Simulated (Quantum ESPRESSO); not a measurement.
# CaF2 (Fluorite): zone-centre phonons

Aim: the zone-centre modes of CaF2 (Fluorite).

Main program and level: Quantum ESPRESSO 7.5; DFT PBE, scalar-relativistic, plane waves, PseudoDojo norm-conserving pseudopotentials.

The experiments to compare with:

For CaF2, fluorite (Bridgman-grown crystal machined into a cylinder, 15 K), “Microwave characterisation of CaF2 at cryogenic temperatures using a dielectric resonator technique” (2012, arxiv:1209.0110) gives, by TE011 dielectric resonator: static dielectric constant (real relative permittivity at 29.25 GHz, 15 K) 6.483 ± 0.026 [Microwave value at 29.25 GHz; abstract gives 6.484 at 15 K; uncertainty dominated by …].

### Step 1. The starting structure

It takes space group Fm-3m (No. 225, cubic). The conventional cell has a = 5.462 Å, b = 5.462 Å, c = 5.462 Å, α = 90.00°, β = 90.00°, γ = 90.00°. Ca has 8 F at 2.37 Å nearest. Nearest to F lie 4 Ca at 2.37 Å. Farther neighbours and most contacts between anions are not listed.

Structure file:

```
CELL_PARAMETERS angstrom
-2.73100 0.00000 2.73100
0.00000 2.73100 2.73100
-2.73100 2.73100 0.00000
ATOMIC_POSITIONS crystal
Ca 0.00000 0.00000 0.00000
F 0.75000 0.75000 0.75000
F 0.25000 0.25000 0.25000
```

### Step 2. A first look

A cheap run with smearing and empty bands tells whether the crystal has a gap, which decides between fixed occupations and smearing later on.

probe.in reads:

```
 &control
    calculation='scf',
    prefix='x',
    outdir='./tmp',
    pseudo_dir='./pseudo',
    tprnfor=.true.,
    tstress=.true.,
    verbosity='high',
 /
 &system
    ibrav=2,
    celldm(1)=10.32168409,
    nat=3,
    ntyp=2,
    ecutwfc=92.0,
    occupations='smearing',
    smearing='gaussian',
    degauss=0.01,
 /
 &electrons
    conv_thr=1.0d-07,
    mixing_beta=0.7,
    electron_maxstep=100,
 /
ATOMIC_SPECIES
 Ca     40.0780  Ca.upf
 F      18.9984  F.upf
ATOMIC_POSITIONS crystal
 Ca     0.000000000   0.000000000   0.000000000
 F      0.750000000   0.750000000   0.750000000
 F      0.250000000   0.250000000   0.250000000
K_POINTS automatic
 6 6 6 0 0 0
```

Launch:

```console
> OMP_NUM_THREADS=1 mpirun -n 4 pw.x -nk 4 -in probe.in > probe.out
```

Log:

```text
[banners, grids, parts of the stress and lines that vanish by symmetry left out]
Program PWSCF v.7.5
     bravais-lattice index     =            2
     lattice parameter (alat)  =      10.3217  a.u.
[...]
kinetic-energy cutoff     =      92.0000  Ry
     charge density cutoff     =     368.0000  Ry
     scf convergence threshold =      1.0E-07
[...]
Exchange-correlation= PBE
                           (   1   4   3   4   0   0   0)
[...]
48 Sym. Ops., with inversion, found
[...]
(     0          1          0      )
                  (     0          0          1      )
[...]
(  0.0000000  1.0000000  0.0000000 )
                  (  0.0000000  0.0000000  1.0000000 )
[...]
(     1          0         -1      )
                  (     0          0         -1      )
[...]
(     0          1         -1      )
                  (     0          1          0      )
[...]
( -1.0000000  0.0000000  0.0000000 )
                  (  0.0000000  1.0000000  0.0000000 )
[...]
number of k points=    16  Gaussian smearing, width (Ry)=  0.0100
[...]
End of self-consistent calculation
[...]
the Fermi energy is     9.7394 ev
!    total energy              =    -176.57106807 Ry
[...]
convergence has been achieved in   8 iterations
[...]
atom    1 type  1   force =     0.00000000    0.00000000    0.00000000
     atom    2 type  2   force =    -0.00000000   -0.00000000    0.00000000
     atom    3 type  2   force =     0.00000000    0.00000000    0.00000000
[...]
Total force =     0.000000     Total SCF correction =     0.000000
[...]
total   stress  (Ry/bohr**3)                   (kbar)     P=       19.07
[...]
XML data file, charge density, pseudopotentials, collected wavefunctions

   JOB DONE.
```

The job ended after 4.6 s (4 MPI ranks of Intel Xeon 6975P-C (Granite Rapids), shared host).

Numbers from this step:

* volume per atom: 13.58 Å³
* pressure: 1.907 GPa
* gap on the k-mesh: 7.332 eV

A gap of 7.3 eV opens on this mesh, so the crystal is taken as an insulator; the start stands at 1.9 GPa.

### Step 3. Relaxing the cell and atoms

The relaxation runs at a cutoff a fifth above that of the response, since stress converges more slowly with the basis than frequencies do. Forces and stress are brought to rest with tight thresholds.

relax.in reads:

```
 &control
    calculation='vc-relax',
    prefix='x',
    outdir='./tmp',
    pseudo_dir='./pseudo',
    tprnfor=.true.,
    tstress=.true.,
    forc_conv_thr=2.0d-05,
    etot_conv_thr=1.0d-07,
    nstep=40,
 /
 &system
    ibrav=2,
    celldm(1)=10.32168409,
    nat=3,
    ntyp=2,
    ecutwfc=110,
    occupations='fixed',
    nbnd=14,
 /
 &electrons
    conv_thr=1.0d-11,
    mixing_beta=0.7,
    electron_maxstep=100,
 /
 &ions
 /
 &cell
    press_conv_thr=0.2,
 /
ATOMIC_SPECIES
 Ca     40.0780  Ca.upf
 F      18.9984  F.upf
ATOMIC_POSITIONS crystal
 Ca     0.000000000   0.000000000   0.000000000
 F      0.750000000   0.750000000   0.750000000
 F      0.250000000   0.250000000   0.250000000
K_POINTS automatic
 8 8 8 0 0 0
```

Launch:

```console
> OMP_NUM_THREADS=1 mpirun -n 4 pw.x -nk 4 -in relax.in > relax.out
```

Log:

```text
[banners, grids, parts of the stress and lines that vanish by symmetry left out]
[banner, memory and clock lines left out]
Program PWSCF v.7.5

[...]
kinetic-energy cutoff     =     110.0000  Ry
     charge density cutoff     =     440.0000  Ry
     scf convergence threshold =      1.0E-11
[...]
energy convergence thresh.=      1.0E-07
     force convergence thresh. =      2.0E-05
     press convergence thresh. =      2.0E-01
     Exchange-correlation= PBE
                           (   1   4   3   4   0   0   0)
[...]
48 Sym. Ops., with inversion, found
[...]
number of k points=    29
[...]
End of self-consistent calculation
[...]
highest occupied, lowest unoccupied level (ev):     3.3971   10.7284
!    total energy              =    -176.57110901 Ry
[...]
convergence has been achieved in  11 iterations
[...]
atom    1 type  1   force =     0.00000000    0.00000000    0.00000000
     atom    2 type  2   force =     0.00000000    0.00000000    0.00000000
     atom    3 type  2   force =     0.00000000    0.00000000    0.00000000
     Total force =     0.000000     Total SCF correction =     0.000000
[...]
total   stress  (Ry/bohr**3)                   (kbar)     P=       18.85
[...]
number of bfgs steps    =   0
[...]
CELL_PARAMETERS (alat= 10.32168409)
[...]
ATOMIC_POSITIONS (crystal)
Ca               0.0000000000        0.0000000000        0.0000000000
F                0.7500000000        0.7500000000        0.7500000000
F                0.2500000000        0.2500000000        0.2500000000
[...]
New effective cutoffs (rho, wfc):  437.05  109.29
[...]
End of self-consistent calculation
[...]
highest occupied, lowest unoccupied level (ev):     3.3047   10.5784
!    total energy              =    -176.57137490 Ry
[...]
convergence has been achieved in   8 iterations
[...]
atom    1 type  1   force =    -0.00000000   -0.00000000    0.00000000
     atom    2 type  2   force =     0.00000000   -0.00000000    0.00000000
     atom    3 type  2   force =    -0.00000000    0.00000000   -0.00000000
     Total force =     0.000000     Total SCF correction =     0.000000
[...]
total   stress  (Ry/bohr**3)                   (kbar)     P=       10.74
[...]
number of bfgs steps    =   1
[...]
CELL_PARAMETERS (alat= 10.32168409)
[...]
ATOMIC_POSITIONS (crystal)
Ca               0.0000000000        0.0000000000       -0.0000000000
[...]
New effective cutoffs (rho, wfc):  434.00  108.52
[...]
End of self-consistent calculation
[...]
highest occupied, lowest unoccupied level (ev):     3.2045   10.4155
!    total energy              =    -176.57150367 Ry
[...]
convergence has been achieved in  11 iterations
[...]
atom    1 type  1   force =     0.00000000    0.00000000    0.00000000
     atom    2 type  2   force =    -0.00000000   -0.00000000   -0.00000000
     atom    3 type  2   force =     0.00000000   -0.00000000    0.00000000
     Total force =     0.000000     Total SCF correction =     0.000000
[...]
total   stress  (Ry/bohr**3)                   (kbar)     P=        2.25
[...]
number of bfgs steps    =   2
[...]
CELL_PARAMETERS (alat= 10.32168409)
[...]
ATOMIC_POSITIONS (crystal)
[...]
New effective cutoffs (rho, wfc):  433.19  108.32
[...]
End of self-consistent calculation
[...]
highest occupied, lowest unoccupied level (ev):     3.1781   10.3725
!    total energy              =    -176.57150979 Ry
[...]
convergence has been achieved in   9 iterations
[...]
atom    1 type  1   force =     0.00000000    0.00000000   -0.00000000
     atom    2 type  2   force =    -0.00000000   -0.00000000    0.00000000
     atom    3 type  2   force =    -0.00000000   -0.00000000   -0.00000000
     Total force =     0.000000     Total SCF correction =     0.000000
[...]
total   stress  (Ry/bohr**3)                   (kbar)     P=        0.05
[...]
number of bfgs steps    =   3
[...]
small trust_radius: resetting bfgs history
[...]
CELL_PARAMETERS (alat= 10.32168409)
[...]
ATOMIC_POSITIONS (crystal)
[...]
New effective cutoffs (rho, wfc):  433.18  108.32
[...]
End of self-consistent calculation
[...]
highest occupied, lowest unoccupied level (ev):     3.1778   10.3721
!    total energy              =    -176.57150979 Ry
[...]
convergence has been achieved in   4 iterations
[...]
atom    1 type  1   force =     0.00000000    0.00000000    0.00000000
     atom    2 type  2   force =     0.00000000    0.00000000   -0.00000000
     atom    3 type  2   force =     0.00000000    0.00000000    0.00000000
     Total force =     0.000000     Total SCF correction =     0.000000
[...]
total   stress  (Ry/bohr**3)                   (kbar)     P=        0.03
[...]
bfgs converged in   5 scf cycles and   4 bfgs steps
[...]
End of BFGS Geometry Optimization
     Final enthalpy           =    -176.5715097914 Ry
     File ./tmp/x.bfgs deleted, as requested
[...]
CELL_PARAMETERS (alat= 10.32168409)
[...]
ATOMIC_POSITIONS (crystal)
[...]
F                0.7500000000        0.7500000000        0.7500000000
F                0.2500000000        0.2500000000        0.2500000000
[...]
Final scf calculation at the relaxed structure.
[...]
kinetic-energy cutoff     =     110.0000  Ry
     charge density cutoff     =     440.0000  Ry
     scf convergence threshold =      1.0E-13
[...]
press convergence thresh. =      2.0E-01
     Exchange-correlation= PBE
                           (   1   4   3   4   0   0   0)
[...]
48 Sym. Ops., with inversion, found
[...]
number of k points=    29
[...]
c_bands:  1 eigenvalues not converged
     c_bands:  1 eigenvalues not converged
     c_bands:  1 eigenvalues not converged
     c_bands:  1 eigenvalues not converged
     c_bands:  1 eigenvalues not converged
     c_bands:  2 eigenvalues not converged
[...]
End of self-consistent calculation
[...]
highest occupied, lowest unoccupied level (ev):     3.1778   10.3721
!    total energy              =    -176.57151037 Ry
[...]
convergence has been achieved in  13 iterations
[...]
atom    1 type  1   force =    -0.00000000   -0.00000000    0.00000000
     atom    2 type  2   force =     0.00000000    0.00000000    0.00000000
     atom    3 type  2   force =    -0.00000000    0.00000000    0.00000000
     Total force =     0.000000     Total SCF correction =     0.000000
[...]
total   stress  (Ry/bohr**3)                   (kbar)     P=        0.03
[...]
XML data file, charge density, pseudopotentials, collected wavefunctions
```

Run time: 47 s. Hardware: 4 MPI ranks.

Step by step:

| step | energy less that of the first step (eV) | largest force (eV/Å) | pressure (GPa) | volume (Å³) |
| --- | --- | --- | --- | --- |
| 1 | 0.0000 | 0.0000 | 1.89 | 40.74 |
| 2 | -0.0036 | 0.0000 | 1.07 | 41.13 |
| 3 | -0.0054 | 0.0000 | 0.23 | 41.57 |
| 4 | -0.0055 | 0.0000 | 0.01 | 41.68 |
| 5 | -0.0055 | 0.0000 | 0.00 | 41.68 |
| 6 | -0.0055 | 0.0000 | 0.00 | 41.68 |

| conventional cell, symmetrised | before | after | change |
| --- | --- | --- | --- |
| a (Å) | 5.462 | 5.504 | +0.8 % |
| b (Å) | 5.462 | 5.504 | +0.8 % |
| c (Å) | 5.462 | 5.504 | +0.8 % |
| volume (Å³/atom) | 13.58 | 13.89 | +2.3 % |

Final coordinates:

```cif
data_structure
_symmetry_space_group_name_H-M 'P 1'
_symmetry_Int_Tables_number 1
_cell_length_a 3.8919
_cell_length_b 3.8919
_cell_length_c 3.8919
_cell_angle_alpha 60.000
_cell_angle_beta 60.000
_cell_angle_gamma 60.000
_cell_volume 41.68
loop_
_atom_site_label
_atom_site_type_symbol
_atom_site_fract_x
_atom_site_fract_y
_atom_site_fract_z
_atom_site_occupancy
Ca1 Ca 0.00000 0.00000 0.00000 1
F2 F 0.75000 0.75000 0.75000 1
F3 F 0.25000 0.25000 0.25000 1
```

The last row of the table of steps is pw.x's closing run on a basis chosen anew for the final cell, so its energy can jump.

Numbers from this step:

```yaml
volume_per_atom: 13.89 Å³
pressure: 0.003000 GPa
gap_on_the_k_mesh: 7.194 eV
```

The volume changes by +2.3 % from the cell with which this run began.

### Step 4. Self-consistent run for the response

The response is built on this ground state, so it is converged far tighter than an energy would need. With a gap, occupations are fixed, which also allows the response to an electric field.

scf.in reads:

```
 &control
    calculation='scf',
    prefix='x',
    outdir='./tmp',
    pseudo_dir='./pseudo',
    tprnfor=.true.,
    tstress=.true.,
 /
 &system
    ibrav=2,
    celldm(1)=10.4009056,
    nat=3,
    ntyp=2,
    ecutwfc=92.0,
    occupations='fixed',
    nbnd=14,
 /
 &electrons
    conv_thr=1.0d-12,
    mixing_beta=0.7,
    electron_maxstep=100,
 /
ATOMIC_SPECIES
 Ca     40.0780  Ca.upf
 F      18.9984  F.upf
ATOMIC_POSITIONS crystal
 Ca     0.000000000   0.000000000   0.000000000
 F      0.750000000   0.750000000   0.750000000
 F      0.250000000   0.250000000   0.250000000
K_POINTS automatic
 8 8 8 0 0 0
```

Launch:

```console
> OMP_NUM_THREADS=1 mpirun -n 4 pw.x -nk 4 -in scf.in > scf.out
```

Log:

```text
[banners, grids, parts of the stress and lines that vanish by symmetry left out]
[banner, memory and clock lines left out]
Program PWSCF v.7.5

[...]
kinetic-energy cutoff     =      92.0000  Ry
     charge density cutoff     =     368.0000  Ry
     scf convergence threshold =      1.0E-12
[...]
Exchange-correlation= PBE
                           (   1   4   3   4   0   0   0)
[...]
48 Sym. Ops., with inversion, found
[...]
number of k points=    29
[...]
End of self-consistent calculation
[...]
highest occupied, lowest unoccupied level (ev):     3.1778   10.3721
!    total energy              =    -176.57146975 Ry
[...]
convergence has been achieved in  12 iterations
[...]
atom    1 type  1   force =     0.00000000    0.00000000    0.00000000
     atom    2 type  2   force =     0.00000000    0.00000000    0.00000000
     atom    3 type  2   force =     0.00000000    0.00000000    0.00000000
     Total force =     0.000000     Total SCF correction =     0.000000
[...]
total   stress  (Ry/bohr**3)                   (kbar)     P=       -0.05
[...]
XML data file, charge density, pseudopotentials, collected wavefunctions
```

Wall time 8.5 s (4 MPI ranks).

Numbers from this step:

```
pressure : -0.005 GPa
```

The cell stands at -0.005 GPa, close enough for phonons.

[end of part 1 of 5]

[Host names and launcher messages were left out of these logs when they were recorded.]

[Logs are printed without paths, hosts, clocks, repeated set-up lines and the standing remarks that a program may print on its own settings, such as how far it seeks lower states.]

[Hosts, paths, dates, database ids (printed as entryN), source tags and the programs' standing remarks are cut or masked in the printed files.]
